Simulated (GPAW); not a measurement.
# O K ELNES/XANES of Sr2MgReO6 (I4/m) from DFT

Aim: the near-edge shape at the O K edge of Sr2MgReO6 (I4/m), and what the core hole does to it.

Main program and level: GPAW 26.7.0; X-ray absorption from dipole matrix elements to empty bands, plane-wave PAW LDA, without spin-orbit coupling.

### Step 1. The starting structure

It takes space group I4/m (No. 87, tetragonal). Conventional cell: a = 5.621 Å, b = 5.621 Å, c = 8.036 Å, α = 90.00°, β = 90.00°, γ = 90.00°. Nearest to Re lie 6 O at 1.94 to 1.95 Å. Nearest to Sr lie 12 O at 2.65 to 3.01 Å. Mg has 6 O at 2.07 Å nearest. Nearest to O lie 1 Re at 1.94 Å and 1 Mg at 2.07 Å and 4 Sr at 2.65 to 3.01 Å. O has 1 Re at 1.95 Å and 1 Mg at 2.07 Å and 4 Sr at 2.81 Å nearest. Farther neighbours and most contacts between anions are not listed.

Structure file:

```cif
data_structure
_symmetry_space_group_name_H-M 'I4/m'
_symmetry_Int_Tables_number 87
_cell_length_a 5.6206
_cell_length_b 5.6206
_cell_length_c 8.0362
_cell_angle_alpha 90.000
_cell_angle_beta 90.000
_cell_angle_gamma 90.000
_cell_volume 253.88
loop_
_atom_site_label
_atom_site_type_symbol
_atom_site_symmetry_multiplicity
_atom_site_Wyckoff_symbol
_atom_site_fract_x
_atom_site_fract_y
_atom_site_fract_z
_atom_site_occupancy
Re1 Re 2 a 0.00000 0.00000 0.00000 1
Sr1 Sr 4 d 0.00000 0.50000 0.25000 1
Mg1 Mg 2 b 0.50000 0.50000 0.00000 1
O1 O 8 h 0.72616 0.20904 0.00000 1
O2 O 4 e 0.50000 0.50000 0.25756 1
```

### Step 2. The field without a hole

A plain self-consistent run shows whether there is a gap, which decides the set-up of the core-hole run.

Input file scf.py:

```python
import numpy as np
from ase import Atoms
from ase.parallel import parprint, paropen
from gpaw import GPAW, PW, FermiDirac, Mixer, MixerDif, setup_paths
from gpaw.test import gen
setup_paths.insert(0, '.')
gen('O', name='nch1s', xcname='LDA', corehole=(1, 0, 0), write_xml=True)
from gpaw.mpi import world
world.barrier()

atoms = Atoms('ReSr2MgO6',
    cell=[[-2.810321, 2.810321, 4.018096],
     [2.810321, -2.810321, 4.018096],
     [2.810321, 2.810321, -4.018096]],
    scaled_positions=[[0, 0, 0],
     [0.75, 0.25, 0.5],
     [0.25, 0.75, 0.5],
     [0.5, 0.5, 0],
     [0.2090435, 0.7261565, 0.9352],
     [0.7909565, 0.2738435, 0.0648],
     [0.2738435, 0.2090435, 0.482887],
     [0.7261565, 0.7909565, 0.517113],
     [0.757556, 0.757556, 0],
     [0.242444, 0.242444, 0]],
    pbc=True)
atoms.calc = calc = GPAW(legacy_gpaw=True, mode=PW(500, force_complex_dtype=True), xc='LDA', setups={4: 'nch1s'},
    kpts={'size': (5, 5, 5), 'gamma': True}, occupations=FermiDirac(0.05),
    charge=0, mixer=Mixer(0.1, 5, 50), maxiter=150,
    convergence={'density': 0.0001, 'eigenstates': 1e-6}, txt='scf.txt')
energy = atoms.get_potential_energy() + calc.get_reference_energy()
ef = calc.get_fermi_level()
out = dict(energy=energy, fermi=ef, forces=atoms.get_forces().tolist())
parprint(f'all-electron energy {energy:.4f} eV, Fermi level {ef:.4f} eV')
ev = np.array([[calc.get_eigenvalues(k, s) for k in range(len(calc.get_ibz_k_points()))] for s in range(calc.get_number_of_spins())])
out['homo'], out['lumo'], out['counts'] = ev[ev < ef].max(), ev[ev > ef].min(), sorted(set((ev < ef).sum((0, 2)).tolist()))
out['filled'] = (ev[:, 0] < ef).sum(1).tolist()
import json
with paropen('out.json', 'w') as f:
    json.dump(out, f)
```

Started as:

```console
> OMP_NUM_THREADS=1 mpirun -n 4 gpaw python scf.py
```

Numbers of over 12 decimals in the logs are rounded to 6 here.

The program printed:

```text
Input parameters:
  convergence: {density: 0.0001,
                eigenstates: 1e-06}
  kpts: {gamma: True,
         size: (5, 5, 5)}
  maxiter: 150
  mixer: {backend: pulay,
          beta: 0.1,
          method: separate,
          nmaxold: 5,
          weight: 50}
  mode: {ecut: 500.0,
         force_complex_dtype: True,
         name: pw}
  occupations: {fixmagmom: False,
                name: fermi-dirac,
                width: 0.05}
  setups: {4: nch1s}

Initialize ...

[... PAW data sets ...]

Reference energy: -643814.579073  # eV

Spin-paired calculation

[... convergence settings ...]
Symmetries present (total): 2
  [... symmetry matrices ...]

125 k-points: 5 x 5 x 5 Monkhorst-Pack grid
39 k-points in the irreducible part of the Brillouin zone
       k-points in crystal coordinates                weights
   0:     0.00000000    0.00000000    0.00000000          1/125
   1:     0.00000000    0.00000000    0.20000000          2/125
   2:     0.00000000    0.00000000    0.40000000          2/125
   3:     0.20000000   -0.20000000   -0.40000000          2/125
   4:     0.20000000   -0.20000000   -0.20000000          2/125
   5:     0.20000000   -0.20000000    0.00000000          2/125
   6:     0.20000000   -0.20000000    0.20000000          2/125
   7:     0.20000000   -0.20000000    0.40000000          2/125
   8:     0.20000000    0.00000000   -0.40000000          4/125
   9:     0.20000000    0.00000000   -0.20000000          4/125
          ...
  38:     0.40000000    0.40000000    0.40000000          4/125

Wave functions: Plane wave expansion
  Cutoff energy: 500.000 eV
  Number of coefficients (min, max): 3208, 3236
  Pulay-stress correction: 0.000000 eV/Ang^3 (de/decut=0.000000)
  Using FFTW library
  Wavefunction extrapolation:
    Improved wavefunction reuse through dual PAW basis

Occupation numbers: Fermi-Dirac:
  width: 0.0500  # eV

Eigensolver
   Davidson(niter=2)

Densities:
  Coarse grid: 30*30*30 grid
  Fine grid: 60*60*60 grid
  Total Charge: 0.000000

Density mixing:
  Method: separate
  Backend: pulay
  Linear mixing parameter: 0.1
  old densities: 5
  Width of damping distribution: 1.1
  Damping of long wavelength oscillations: 50

[... Hamiltonian set-up ...]
Number of atoms: 10
Number of atomic orbitals: 54
Number of bands in calculation: 52
Number of valence electrons: 79
Bands to converge: occupied

... initialized

Initializing position-dependent things.

Density initialized from atomic densities
Creating initial wave functions:
  52 bands from LCAO basis set

          O

        O      O
          MgSr

          O      Sr

          Re  O      O

Atomic positions and initial magnetic moments

Positions:
   0 Re     0.000000    0.000000    0.000000    ( 0.0000,  0.0000,  0.0000)
   1 Sr     0.000000    2.810321    2.009048    ( 0.0000,  0.0000,  0.0000)
   2 Sr     2.810321    0.000000    2.009048    ( 0.0000,  0.0000,  0.0000)
   3 Mg     0.000000    0.000000    4.018096    ( 0.0000,  0.0000,  0.0000)
   4 O      4.081466    1.174959   -0.000000    ( 0.0000,  0.0000,  0.0000)
   5 O     -1.271145    1.635362    4.018096    ( 0.0000,  0.0000,  0.0000)
   6 O      1.174959    1.539176    0.000000    ( 0.0000,  0.0000,  0.0000)
   7 O      1.635362    1.271145    4.018096    ( 0.0000,  0.0000,  0.0000)
   8 O      0.000000   -0.000000    6.087865    ( 0.0000,  0.0000,  0.0000)
   9 O     -0.000000    0.000000    1.948327    ( 0.0000,  0.0000,  0.0000)

Unit cell:
           periodic     x           y           z      points  spacing
  1. axis:    yes   -2.810321    2.810321    4.018096    30     0.1535
  2. axis:    yes    2.810321   -2.810321    4.018096    30     0.1535
  3. axis:    yes    2.810321    2.810321   -4.018096    30     0.1325

  Lengths:   5.651628   5.651628   5.651628
  Angles:  120.362405 120.362405  89.373434

Effective grid spacing dv^(1/3) = 0.1675

iter:   1   -86.705276
iter:   2   -81.400895   -0.68  -0.98
iter:   3   -78.271048   -0.70  -1.12
iter:   4   -78.158979   -1.82  -1.45
iter:   5   -78.345779   -1.43  -1.49
iter:   6   -78.263354   -1.51  -1.85
iter:   7   -78.064770   -1.85  -1.87
iter:   8   -77.997405   -3.33  -2.07
iter:   9   -77.991317   -2.60  -2.40
iter:  10   -77.983412c  -3.53  -2.57
iter:  11   -77.983255c  -5.10  -3.30
iter:  12   -77.983318c  -5.09  -3.54
iter:  13   -77.983285c  -4.76  -3.54
iter:  14   -77.983236c  -5.63  -3.56
iter:  15   -77.983236c  -6.66c -4.08c

Converged after 15 iterations.

Dipole moment: (-0.000000, -0.000000, 0.000000) |e|*Ang

Energy contributions relative to reference atoms: (reference = -643814.579073)

Kinetic:        +14.348628
Potential:      -16.782181
External:        +0.000000
XC:             -74.907542
Entropy (-ST):   -0.043661
Local:           -0.620310
SIC:             +0.000000
--------------------------
Free energy:    -78.005066
Extrapolated:   -77.983236

Showing only first 2 kpts
 Kpt  Band  Eigenvalues  Occupancy
  0    37      5.22520    2.00000
  0    38      5.22520    2.00000
  0    39      7.38182    1.86891
  0    40      7.38183    1.86890

  1    37      4.91020    2.00000
  1    38      5.23718    2.00000
  1    39      7.29513    1.97553
  1    40      7.74431    0.02005

Fermi level: 7.51468

No gap
No difference between direct/indirect transitions

Forces in eV/Ang:
  0 Re    0.00000   -0.00000    0.00000
  1 Sr   -0.00000    0.00000   -0.00000
  2 Sr   -0.00000    0.00000    0.00000
  3 Mg   -0.00000    0.00000    0.00000
  4 O     0.75760   -0.62194    0.00000
  5 O    -0.75760    0.62194    0.00000
  6 O    -0.62206   -0.75772    0.00000
  7 O     0.62206    0.75772    0.00000
  8 O     0.00000    0.00000    1.04169
  9 O     0.00000    0.00000   -1.04169
Scalar-relativistic atomic LDA calculation for O (Oxygen, Z=8)
Core hole in 1s state (1s occupation: 2.0)
300 radial gridpoints.
|------------------------------------------------|
|------------------------------------------------|
[... the atom generator's iteration count ...]

Energy contributions:
-------------------------
Kinetic:      +74.266897
XC:            -7.772280
Potential:   -141.018865
-------------------------
Total:        -74.524248

state      eigenvalue         ekin         rmax
-----------------------------------------------
1s^2.0 :   -18.772897    28.821965        0.130
2s^2.0 :    -0.872866     3.204810        0.874
2p^4.0 :    -0.337925     2.553337        0.813
-----------------------------------------------
(units: Bohr and Hartree)

Generating PAW setup
Kinetic energy of the core from tauc = 57.689706
Cutoffs:
rc(s)=1.300
rc(p)=1.130
rc(d)=1.170
rc(vbar)=1.300
rc(comp)=1.260
rc(nct)=1.300

Kinetic energy of the core states: 57.643930
Charge: 0.0
Core electrons: 2.0
Valence electrons: 6.0
Pseudo-core charge: 0.000776
Shape function alpha=6.299
Pseudo-electron charge 5.666261
state    eigenvalue         norm
--------------------------------
2s(2) :    -0.872866     1.079797
*s    :     0.127134
2p(4) :    -0.337925     0.876472
*p    :     0.662075
*d    :     0.000000
--------------------------------

Diagonalizing with gridspacing h=0.050

state   all-electron     PAW
-------------------------------
2s:      -0.872866    -0.873954
2p:      -0.337925    -0.341740
*d:                    0.050276
*f:                    0.077289
-------------------------------
all-electron energy -643892.5623 eV, Fermi level 7.5147 eV
```

It took 40 s on 4 MPI ranks of Arm Neoverse V2, shared host; peak memory 0.28 GiB; 2.6 min of CPU time.

The mesh shows no gap, so the system is treated as a metal and the core electron is put at the Fermi level (neutral cell).

### Step 3. Spectrum without a core hole, O atom 9

Without a hole the spectrum is the empty density of states of the right symmetry on the absorber, weighted by matrix elements. It needs only the small cell and serves as the baseline. The data set with a hole of occupation 0 only carries the core orbital.

The absorber has 1 Re at 1.95 Å and 1 Mg at 2.07 Å (linear, site symmetry 4).

Input file xas.py:

```python
import numpy as np
from ase import Atoms
from ase.parallel import parprint, paropen
from gpaw import GPAW, PW, FermiDirac, Mixer, MixerDif, setup_paths
from gpaw.test import gen
setup_paths.insert(0, '.')
gen('O', name='nch1s', xcname='LDA', corehole=(1, 0, 0), write_xml=True)
from gpaw.mpi import world
world.barrier()

atoms = Atoms('ReSr2MgO6',
    cell=[[-2.810321, 2.810321, 4.018096],
     [2.810321, -2.810321, 4.018096],
     [2.810321, 2.810321, -4.018096]],
    scaled_positions=[[0, 0, 0],
     [0.75, 0.25, 0.5],
     [0.25, 0.75, 0.5],
     [0.5, 0.5, 0],
     [0.2090435, 0.7261565, 0.9352],
     [0.7909565, 0.2738435, 0.0648],
     [0.2738435, 0.2090435, 0.482887],
     [0.7261565, 0.7909565, 0.517113],
     [0.757556, 0.757556, 0],
     [0.242444, 0.242444, 0]],
    pbc=True)
atoms.calc = calc = GPAW(legacy_gpaw=True, mode=PW(500, force_complex_dtype=True), xc='LDA', setups={8: 'nch1s'},
    kpts={'size': (7, 7, 7), 'gamma': True}, occupations=FermiDirac(0.1),
    charge=0, mixer=Mixer(0.1, 5, 50), maxiter=150,
    convergence={'density': 0.0001, 'eigenstates': 1e-6}, txt='scf.txt')
energy = atoms.get_potential_energy() + calc.get_reference_energy()
ef = calc.get_fermi_level()
out = dict(energy=energy, fermi=ef, forces=atoms.get_forces().tolist())
parprint(f'all-electron energy {energy:.4f} eV, Fermi level {ef:.4f} eV')
ev = np.array([[calc.get_eigenvalues(k, s) for k in range(len(calc.get_ibz_k_points()))] for s in range(calc.get_number_of_spins())])
out['homo'], out['lumo'], out['counts'] = ev[ev < ef].max(), ev[ev > ef].min(), sorted(set((ev < ef).sum((0, 2)).tolist()))
out['filled'] = (ev[:, 0] < ef).sum(1).tolist()

from ase.units import Ha
from gpaw.xas import dipole_matrix_elements
nb = int(calc.get_number_of_electrons() / 2) + 84
top, nb = nb, nb + 8 + nb // 12
nscf = calc.fixed_density(kpts={'size': (5, 5, 5), 'gamma': True}, nbands=nb,
    convergence={'bands': top, 'eigenstates': 1e-5}, maxiter=60, txt='nscf.txt')
cell = atoms.cell.array
ops = [cell.T @ U.T @ np.linalg.inv(cell.T) for U in nscf.wfs.kd.symmetry.op_scc]
E = np.arange(-25, 34, 0.1)
fwhm = np.interp(E, [4, 25], [0.9, 3.5])
Y, X, zero, highest = 0, 0, 1e9, 1e9
for spin in range(nscf.get_number_of_spins()):
    wfs = nscf.wfs
    A = dipole_matrix_elements(wfs.setups[8])
    eps = np.zeros((wfs.kd.nibzkpts, nb))
    d = np.zeros((3, A.shape[1], wfs.kd.nibzkpts, nb), complex)
    for kpt in wfs.kpt_u:
        if kpt.s == spin and 8 in kpt.P_ani:
            eps[kpt.k] = kpt.eps_n * Ha
            d[:, :, kpt.k] = (kpt.weight * wfs.nspins / 2) ** 0.5 * np.inner(A, kpt.P_ani[8])
    world.sum(eps)
    world.sum(d)
    T = np.einsum('amkn,bmkn->abkn', d, d.conj()).real
    T = sum(np.einsum('ai,ijkn,bj->abkn', R, T, R) for R in ops) / len(ops)
    empty = eps > ef
    zero, highest = min(zero, eps[empty].min()), min(highest, eps[:, top - 1].min())
    lines = [(eps, T, empty)] if spin == 0 else lines + [(eps, T, empty)]
for eps, T, empty in lines:
    f = np.einsum('aakn->akn', T).reshape(3, -1)
    x = eps.ravel() - zero
    w = np.interp(x, E, fwhm) / 2.35482
    g = np.exp(-0.5 * ((E[:, None] - x) / w) ** 2) / (w * (2 * np.pi) ** 0.5)
    Y = Y + (f * empty.ravel()) @ g.T
    X = X + (f * ~empty.ravel()) @ g.T
out.update(E=E.round(2).tolist(), xas=Y.tolist(), xes=X.tolist(), zero=zero, valid=highest - zero, nk=len(eps), nb=nb)
for i in range(0, len(E), 10):
    parprint(f'{E[i]:7.2f}', *(f'{v:10.3e}' for v in Y[:, i]))
import json
with paropen('out.json', 'w') as f:
    json.dump(out, f)
```

Started as:

```console
> OMP_NUM_THREADS=1 mpirun -n 4 gpaw python xas.py
```

The program printed:

```text
Input parameters:
  convergence: {density: 0.0001,
                eigenstates: 1e-06}
  kpts: {gamma: True,
         size: (7, 7, 7)}
  maxiter: 150
  mixer: {backend: pulay,
          beta: 0.1,
          method: separate,
          nmaxold: 5,
          weight: 50}
  mode: {ecut: 500.0,
         force_complex_dtype: True,
         name: pw}
  occupations: {fixmagmom: False,
                name: fermi-dirac,
[...]
*p    :     0.662075
*d    :     0.000000
--------------------------------

Diagonalizing with gridspacing h=0.050

state   all-electron     PAW
-------------------------------
2s:      -0.872866    -0.873954
2p:      -0.337925    -0.341740
*d:                    0.050276
*f:                    0.077289
-------------------------------
all-electron energy -643892.5643 eV, Fermi level 7.4806 eV
[...]
32.00  8.869e-05  8.869e-05  5.124e-05
  33.00  8.548e-05  8.548e-05  6.727e-05
[key lines of the parts left out:]
Converged after 15 iterations.
Dipole moment: (-0.000000, 0.000000, 0.000000) |e|*Ang
Free energy:    -78.062254
Fermi level: 7.48063
```

Elapsed: 1.7 min, on 4 MPI ranks; peak memory 0.4 GiB; 6.7 min of CPU time.

The O K spectrum, O atom 9, no core hole (energy from the lowest empty level; intensity scaled to a mean of 1 over the first 20 eV; polarised curves are means over the symmetry-equivalent atoms):

```
E (eV)  isotropic  ε ⊥ c  ε ∥ c
  -2.0       0.00   0.00   0.00
  -1.5       0.00   0.00   0.00
  -1.0       0.01   0.02   0.00
  -0.5       0.27   0.39   0.03
   0.0       1.44   2.10   0.12
   0.5       2.09   3.06   0.13
   1.0       0.87   1.28   0.04
   1.5       0.10   0.14   0.00
   2.0       0.00   0.00   0.00
   2.5       0.00   0.00   0.00
   3.0       0.02   0.01   0.02
   3.5       0.14   0.09   0.24
   4.0       0.55   0.34   0.98
   4.5       1.25   0.87   2.02
   5.0       1.93   1.44   2.91
   5.5       2.12   1.69   2.99
   6.0       1.98   1.84   2.26
   6.5       1.95   2.22   1.40
   7.0       1.68   2.14   0.76
   7.5       1.14   1.55   0.34
   8.0       0.84   1.14   0.23
   8.5       0.79   0.97   0.42
   9.0       0.86   0.87   0.83
   9.5       1.01   0.88   1.26
  10.0       1.13   0.97   1.46
  10.5       1.23   1.04   1.63
  11.0       1.40   1.09   2.02
  11.5       1.61   1.17   2.49
  12.0       1.74   1.22   2.78
  12.5       1.70   1.18   2.75
  13.0       1.50   1.01   2.48
  13.5       1.23   0.79   2.10
  14.0       0.96   0.59   1.69
  14.5       0.74   0.45   1.32
  15.0       0.58   0.37   1.00
  15.5       0.49   0.36   0.76
  16.0       0.47   0.40   0.59
  16.5       0.50   0.51   0.48
  17.0       0.57   0.65   0.42
  17.5       0.66   0.79   0.39
  18.0       0.72   0.90   0.38
  18.5       0.76   0.96   0.37
  19.0       0.77   0.97   0.36
  19.5       0.75   0.95   0.37
  20.0       0.72   0.90   0.37
  20.5       0.69   0.84   0.38
  21.0       0.67   0.80   0.41
  21.5       0.65   0.75   0.45
  22.0       0.64   0.71   0.51
  22.5       0.64   0.67   0.58
  23.0       0.64   0.62   0.67
  23.5       0.63   0.57   0.75
  24.0       0.62   0.53   0.80
  24.5       0.61   0.50   0.82
  25.0       0.59   0.48   0.80
  25.5       0.57   0.48   0.74
  26.0       0.55   0.48   0.67
  26.5       0.52   0.49   0.59
  27.0       0.51   0.50   0.51
  27.5       0.50   0.52   0.45
  28.0       0.50   0.54   0.40
  28.5       0.51   0.58   0.37
  29.0       0.53   0.62   0.35
  29.5       0.57   0.69   0.34
  30.0       0.63   0.76   0.35
  30.5       0.69   0.84   0.38
  31.0       0.75   0.92   0.43
  31.5       0.81   0.97   0.50
  32.0       0.86   1.00   0.58
```

Main maxima below 24 eV (height): 0.4 eV (2.14), 5.4 eV (2.13), 12.1 eV (1.75) and 18.9 eV (0.77). A K edge sees empty p states; the first features are O p mixed into the empty d states of the Re neighbours, and the broad ones above probably into the cations' higher empty bands.

The same matrix elements for filled bands give the O K emission of O atom 9 (ground-state approximation; energy from the lowest empty level, largest value 1):

```
E (eV)  emission
-24.00      0.00
-23.25      0.00
-22.50      0.00
-21.75      0.00
-21.00      0.00
-20.25      0.00
-19.50      0.00
-18.75      0.00
-18.00      0.00
-17.25      0.00
-16.50      0.00
-15.75      0.00
-15.00      0.00
-14.25      0.00
-13.50      0.00
-12.75      0.00
-12.00      0.00
-11.25      0.00
-10.50      0.00
 -9.75      0.00
 -9.00      0.00
 -8.25      0.02
 -7.50      0.16
 -6.75      0.43
 -6.00      0.33
 -5.25      0.29
 -4.50      0.53
 -3.75      0.76
 -3.00      1.00
 -2.25      0.40
 -1.50      0.02
 -0.75      0.01
  0.00      0.02
  0.75      0.00
  1.50      0.00
  2.25      0.00
  3.00      0.00
```

Emission maxima: -6.6 eV (0.46) and -3.2 eV (1.00).

(Continued in part 2 of 3.)

[Banner, clock and machine lines of the logs are left out without a mark of their own.]

[Logs are printed without paths, hosts, clocks, repeated set-up lines and the standing remarks that a program may print on its own settings, such as how far it seeks lower states.]

[Hosts, paths, dates, database ids (printed as entryN), source tags and the programs' standing remarks are cut or masked in the printed files.]

[Lists of maxima count a maximum above −3 eV only where it reaches 4 % of the highest in the window and stands out from its surroundings by 2 % of it (1.5 % where it reaches 55 %); shoulders and weaker maxima are passed over, and of the rest the first, up to two pre-edge ones and the few strongest are named.]
